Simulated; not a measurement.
# Cost against accuracy in the optics of Sr3SiS (model structure)

Settings are changed, step by step, from a base run on Sr3SiS (model structure). The cell was made here by substitution or stacking, whether or not such a phase is known. It was built so: All O replaced by S and Sn replaced by Si in the Pm-3m structure of Sr3SnO.

Method: DFT, PBE, plane-wave PAW, default files, scalar-relativistic, independent-particle optical response without local fields.

Most raw output is cut from this account.

## Step 1: Starting point

Symmetry: Pm-3m, No. 221, cubic system. Conventional cell: a = 5.184 Å, b = 5.184 Å, c = 5.184 Å, α = 90.00°, β = 90.00°, γ = 90.00°. Nearest to Sr lie 2 S at 2.59 Å and 8 Sr at 3.67 Å and 4 Si at 3.67 Å. Nearest to S lie 6 Sr at 2.59 Å. Nearest to Si lie 12 Sr at 3.67 Å. All O replaced by S and Sn replaced by Si in the Pm-3m structure of Sr3SnO. Farther neighbours and most contacts between anions are not listed.

## Step 2: Relaxation

Spectra hang on bond lengths, so the cell is first brought to its minimum.

This step: DFT, PBE, plane-wave PAW, default files, scalar-relativistic, relaxation.

input.yaml

```yaml
crystal:
  lattice:
    - [5.18416203, 0.0, 0.0]
    - [0.0, 5.18416203, 0.0]
    - [0.0, 0.0, 5.18416203]
  atoms:
    - { symbol: Sr, position: [0.5, 0.5, 0.0] }
    - { symbol: Sr, position: [0.5, 0.0, 0.5] }
    - { symbol: Sr, position: [0.0, 0.5, 0.5] }
    - { symbol: S, position: [0.5, 0.5, 0.5] }
    - { symbol: Si, position: [0.0, 0.0, 0.0] }
kpoints:
  mp_grid: { grid: [5, 5, 5] }
scf:
  occupations: { method: fermi_dirac, width: 0.05 }
hamiltonian:
  xc: pbe
  pseudopotentials: { kind: paw }
output:
  forces: true
  stress: true
relax:
  f_tol: 0.02
  max_steps: 50
  cell: {}
```

Started as:

```bash
$ dft run input.yaml --threads 4 --pin off --max-ram 8192MiB --backend cpu --events-out ev --progress --plain --runs-dir out
```

Elapsed: 4.8 s, on 4 threads of Arm Neoverse V1, shared host; peak memory 0.46 GiB; 16 s of CPU time.

Relaxation path:

```csv
step,energy less that of the first step (eV),largest force component (eV/Å),pressure (GPa),volume (Å³)
1,0.0000,0.0000,12.10,139.33
2,-0.9605,0.0000,3.30,160.71
3,-1.0835,0.0000,0.87,170.50
4,-1.0948,0.0000,-0.16,175.89
5,-1.0953,0.0000,0.00,174.99
6*,-1.0985,0.0000,0.02,174.99
```

Relaxation steps marked * repeat the geometry before them on a plane-wave basis chosen anew for their cell, so energy and pressure can jump there.

Forces are held to the 48 operations that the run works with; a distortion that breaks them can't arise in this run.

```csv
"conventional cell, symmetrised",before,after,change
a (Å),5.184,5.593,+7.9 %
b (Å),5.184,5.593,+7.9 %
c (Å),5.184,5.593,+7.9 %
volume (Å³/atom),27.87,35.00,+25.6 %
```

The relaxation ends with a pressure of 0.02 GPa.

## Step 3: Spectrum

The spectrum is a sum over vertical transitions between filled and empty bands at the fixed density, so many empty bands are needed.

This step: DFT, PBE, plane-wave PAW, default files, scalar-relativistic, independent-particle optical response without local fields.

input.yaml

```yaml
crystal:
  lattice:
    - [5.5933577997, 0.0, 0.0]
    - [0.0, 5.5933577997, 0.0]
    - [0.0, 0.0, 5.5933577997]
  atoms:
    - { symbol: Sr, position: [0.5, 0.5, 0.0] }
    - { symbol: Sr, position: [0.5, 0.0, 0.5] }
    - { symbol: Sr, position: [0.0, 0.5, 0.5] }
    - { symbol: S, position: [0.5, 0.5, 0.5] }
    - { symbol: Si, position: [0.0, 0.0, 0.0] }
kpoints:
  mp_grid: { grid: [4, 4, 4] }
scf:
  occupations: { method: fermi_dirac, width: 0.05 }
hamiltonian:
  xc: pbe
  pseudopotentials: { kind: paw }
output:
  optics:
    e_range: [0, 22]
    de: 0.05
    sigma: 0.2
    drude_damping: 0.1
    nscf_kmesh: { grid: [6, 6, 6] }
    bands: { spectra_wanted_up_to: 22 }
```

Elapsed: 43 s, on 4 threads; peak memory 1.4 GiB; 2.8 min of CPU time.

Read-outs, printed or worked out from the files:

* main peak of the optical conductivity above 1 eV, first axis: 2.224 eV
* centre of weight of the strongest loss peak in the window: 11.07 eV
* Drude plasma energy, first axis: 0.2984 eV
* bands summed: 103
* spectra valid up to: 26.43 eV
* program's estimate of the k-sum error in Im epsilon: 0.03 %
* electrons in the f-sum: 35.84

The Im ε, any direction has structure finer than the step of the table below, so its rows give means over 1 eV, whole bins alone (the curve runs from 0.3 to 22 eV). Peaks (eV: height): 0.5: 16.9, 2.1: 17.6, 7.7: 3.78.

Table of Im ε, any direction by photon energy; means over each step:

photon energy (eV), Im ε, any direction and a bar:
```
        1       15.1 #############################
        2       15.8 ##############################
        3        6.5 ############
        4        3.1 ######
        5        2.9 #####
        6        1.8 ###
        7        2.1 ####
        8        2.8 #####
        9        1.4 ###
       10        0.9 ##
       11        0.6 #
       12        0.4 #
       13        0.4 #
       14        0.4 #
       15        0.4 #
       16        0.3 
       17        0.1 
       18        0.1 
       19        0.9 ##
       20        1.4 ##
       21        1.1 ##
```

## Step 4: Sum at the mesh points, 6×6×6

Without k·p interpolation the sum runs over the mesh points alone, as most programs do it; it is cheaper and noisier.

input.yaml: that of step 3 with these lines changed.

```diff
@@ -25,2 +25,3 @@
     nscf_kmesh: { grid: [6, 6, 6] }
+    kdotp_interpolation: "off"
     bands: { spectra_wanted_up_to: 22 }
```

The job ended after 11 s (4 threads; peak memory 0.61 GiB).

Numbers from this step:

```
centre of weight of the strongest loss peak in the window : 11.97 eV
Drude plasma energy, first axis                           : 0.1511 eV
electrons in the f-sum                                    : 36.36
```

The sum runs over mesh points 0.19 Å⁻¹ apart with no interpolation, so peaks are partly noise of the mesh, and the Drude plasma energy, a sum over the Fermi surface, isn't converged.

The Im ε has structure finer than the step of the table below, so its rows give means over 0.5 eV, whole bins alone (the curve runs from 0.3 to 22 eV). Peaks (eV: height): base run 0.50: 16.9, 2.15: 17.6, 7.65: 3.78; sum at the mesh points, 6×6×6 0.65: 23.4, 2.35: 17.2.

The runs together. The Im ε by photon energy; means over each step:

```csv
photon energy (eV),base run,"sum at the mesh points, 6×6×6"
1.0,15.0,13.8
1.5,14.0,14.6
2.0,16.7,16.3
2.5,13.9,14.3
3.0,5.25,5.44
3.5,3.28,3.00
4.0,3.04,3.11
4.5,3.23,3.19
5.0,2.91,3.06
5.5,2.31,2.07
6.0,1.68,1.91
6.5,1.91,1.79
7.0,1.71,1.79
7.5,3.51,3.64
8.0,2.65,2.28
8.5,1.92,1.84
9.0,1.40,1.82
9.5,1.04,1.16
10.0,0.885,0.671
10.5,0.777,0.628
11.0,0.612,0.451
11.5,0.468,0.826
12.0,0.354,0.388
12.5,0.527,0.410
13.0,0.381,0.338
13.5,0.299,0.302
14.0,0.334,0.350
14.5,0.455,0.496
15.0,0.353,0.337
15.5,0.355,0.325
16.0,0.276,0.310
16.5,0.199,0.183
17.0,0.112,0.115
17.5,0.0719,0.0693
18.0,0.0630,0.0649
18.5,0.322,0.326
19.0,0.948,0.940
19.5,1.41,1.40
20.0,1.16,1.20
20.5,1.56,1.54
21.0,0.750,0.723
21.5,1.42,1.44
```

The Drude plasma energy along the first axis goes from 0.298 to 0.151 eV and the centre of weight of the strongest loss peak goes from 11.1 to 12.0 eV, in 26 % of the base run's time.

## Step 5: Norm-conserving files

Norm-conserving potentials need a higher cutoff and treat the core region otherwise than PAW, so they check the potentials.

This step: DFT, PBE, plane waves, norm-conserving files, scalar-relativistic, independent-particle optical response without local fields.

input.yaml: that of step 4 with these lines changed.

```diff
@@ -17,3 +17,3 @@
   xc: pbe
-  pseudopotentials: { kind: paw }
+  pseudopotentials: { kind: nc }
 output:
@@ -25,3 +25,2 @@
     nscf_kmesh: { grid: [6, 6, 6] }
-    kdotp_interpolation: "off"
     bands: { spectra_wanted_up_to: 22 }
```

Run time: 68 s. Hardware: 4 threads; peak memory 2.6 GiB; 4.5 min of CPU time.

This step gave:

```
main peak of the optical conductivity above 1 eV, first axis : 20.51 eV
centre of weight of the strongest loss peak in the window    : 11.06 eV
Drude plasma energy, first axis                              : 0.2968 eV
spectra valid up to                                          : 26.48 eV
program's estimate of the k-sum error in Im epsilon          : 0.02 %
electrons in the f-sum                                       : 36.31
```

The Im ε has structure finer than the step of the table below, so its rows give means over 1 eV, whole bins alone (the curve runs from 0.3 to 22 eV). Peaks (eV: height): base run 0.5: 16.9, 2.1: 17.6, 7.7: 3.78; norm-conserving files 0.5: 16.9, 2.1: 17.6, 7.7: 3.79.

The runs together. The Im ε by photon energy; means over each step:

```csv
photon energy (eV),base run,norm-conserving files
1,15.1,15.1
2,15.8,15.8
3,6.54,6.55
4,3.09,3.09
5,2.94,2.95
6,1.83,1.84
7,2.15,2.14
8,2.76,2.78
9,1.44,1.45
10,0.886,0.893
11,0.610,0.615
12,0.400,0.401
13,0.417,0.422
14,0.354,0.358
15,0.375,0.384
16,0.287,0.296
17,0.118,0.122
18,0.0853,0.0840
19,0.929,0.924
20,1.35,1.36
21,1.06,1.08
```

The conductivity's main peak above 1 eV, at 2.22 eV before, now lies at 20.5 eV (another peak of like height takes the lead), the Drude plasma energy along the first axis goes from 0.298 to 0.297 eV and the centre of weight of the strongest loss peak stays at 11.1 eV, at 1.6 times the base run's time.

## Step 6: All-electron LAPW

An all-electron basis checks the pseudopotential approximation; it sums at mesh points, without interpolation.

This step: DFT, PBE, all-electron LAPW, scalar-relativistic, independent-particle optical response without local fields.

input.yaml: that of step 5 with these lines changed.

```diff
@@ -17,3 +17,3 @@
   xc: pbe
-  pseudopotentials: { kind: nc }
+  pseudopotentials: { kind: all_electron, lapw: {} }
 output:
```

The job ended after 50 s (4 threads; peak memory 1 GiB).

Numbers from this step:

| Item | Value |
| --- | --- |
| centre of weight of the strongest loss peak in the window | 11.97 eV |
| Drude plasma energy, first axis | 0.1508 eV |
| bands summed | 161 |
| spectra valid up to | 32.53 eV |
| electrons in the f-sum | 41.04 |

The sum runs over mesh points 0.19 Å⁻¹ apart with no interpolation, so peaks are partly noise of the mesh, and the Drude plasma energy, a sum over the Fermi surface, isn't converged.

The Im ε has structure finer than the step of the table below, so its rows give means over 0.5 eV, whole bins alone (the curve runs from 0.3 to 22 eV). Peaks (eV: height): base run 0.50: 16.9, 2.15: 17.6, 7.65: 3.78; all-electron LAPW 0.65: 23.4, 2.35: 17.2.

The runs together. Table of Im ε by photon energy; means over each step:

```csv
photon energy (eV),base run,all-electron LAPW
1.0,15.0,13.8
1.5,14.0,14.6
2.0,16.7,16.3
2.5,13.9,14.3
3.0,5.25,5.45
3.5,3.28,3.00
4.0,3.04,3.10
4.5,3.23,3.19
5.0,2.91,3.06
5.5,2.31,2.07
6.0,1.68,1.91
6.5,1.91,1.79
7.0,1.71,1.79
7.5,3.51,3.64
8.0,2.65,2.28
8.5,1.92,1.84
9.0,1.40,1.82
9.5,1.04,1.16
10.0,0.885,0.670
10.5,0.777,0.628
11.0,0.612,0.451
11.5,0.468,0.826
12.0,0.354,0.388
12.5,0.527,0.412
13.0,0.381,0.337
13.5,0.299,0.302
14.0,0.334,0.350
14.5,0.455,0.496
15.0,0.353,0.336
15.5,0.355,0.325
16.0,0.276,0.308
16.5,0.199,0.182
17.0,0.112,0.115
17.5,0.0719,0.0691
18.0,0.0630,0.0649
18.5,0.322,0.325
19.0,0.948,0.939
19.5,1.41,1.40
20.0,1.16,1.20
20.5,1.56,1.54
21.0,0.750,0.724
21.5,1.42,1.44
```

The Drude plasma energy along the first axis goes from 0.298 to 0.151 eV and the centre of weight of the strongest loss peak goes from 11.1 to 12.0 eV, at about the same cost. Part of this change is the error of a sum at mesh points without interpolation, not the method.

## Step 7: The ladder

Times are for 4 threads of Arm Neoverse V1, shared host. Results by setting:

```csv
no.,run,"Drude plasma energy, first axis (eV)",centre of weight of the strongest loss peak in the window (eV),time,memory (GiB)
1,spectrum,0.2984,11.07,43 s,1.4
2,"sum at the mesh points, 6×6×6 (k not converged)",0.1511,11.97,11 s,0.61
3,norm-conserving files,0.2968,11.06,68 s,2.6
4,all-electron LAPW (k not converged),0.1508,11.97,50 s,1.0
```

## Step 8: Summary of results

```yaml
main_peak_of_the_optical_conductivity_above_1_ev_first_axis: 2.22 eV
drude_plasma_energy_first_axis: 0.298 eV
centre_of_weight_of_the_strongest_loss_peak_in_the_window_first_axis: 11.1 eV
```

What this shows: The Drude plasma energy along the first axis moves most in “all-electron LAPW” (-49 %, partly through the sum over k) and “sum at the mesh points, 6×6×6” (-49 %). It changes by under 1 % in “norm-conserving files”. Along x the bare Drude plasma energy is 0.3 eV; Re ε first rises through zero at 4.25 eV, higher, since interband strength adds to the carriers'. Im ε is 3.0 there, so the loss peak at that energy is weak. Across the runs of step 7 the Drude plasma energy, first axis runs from 0.151 eV (all-electron LAPW (k not converged)) to 0.298 eV (spectrum), while the wall time spans a factor of 6.1. In the base run ε includes the program's bounded estimate of what the bands above those summed add. The carriers' damping of 0.1 eV is typed, not computed; at 0.8 eV the carriers give 0 % of Im ε along the first axis; the rest comes from the sum over bands, which at low energy also holds close bands and the noise of the mesh. The cell grew by 26 % in the relaxation, which can come from the guessed start or, where layers or molecules are weakly bound, from the missing dispersion term; a larger cell lowers ε. Bands touch or overlap by little at this level, so the carriers are few and their weight hangs on smearing, mesh and functional. The Fermi-Dirac width of 0.05 eV acts as an electron temperature of 580 K in the carriers' term.

[Logs are printed without paths, hosts, clocks, repeated set-up lines and the standing remarks that a program may print on its own settings, such as how far it seeks lower states.]

[Hosts, paths, dates, database ids (printed as entryN), source tags and the programs' standing remarks are cut or masked in the printed files.]
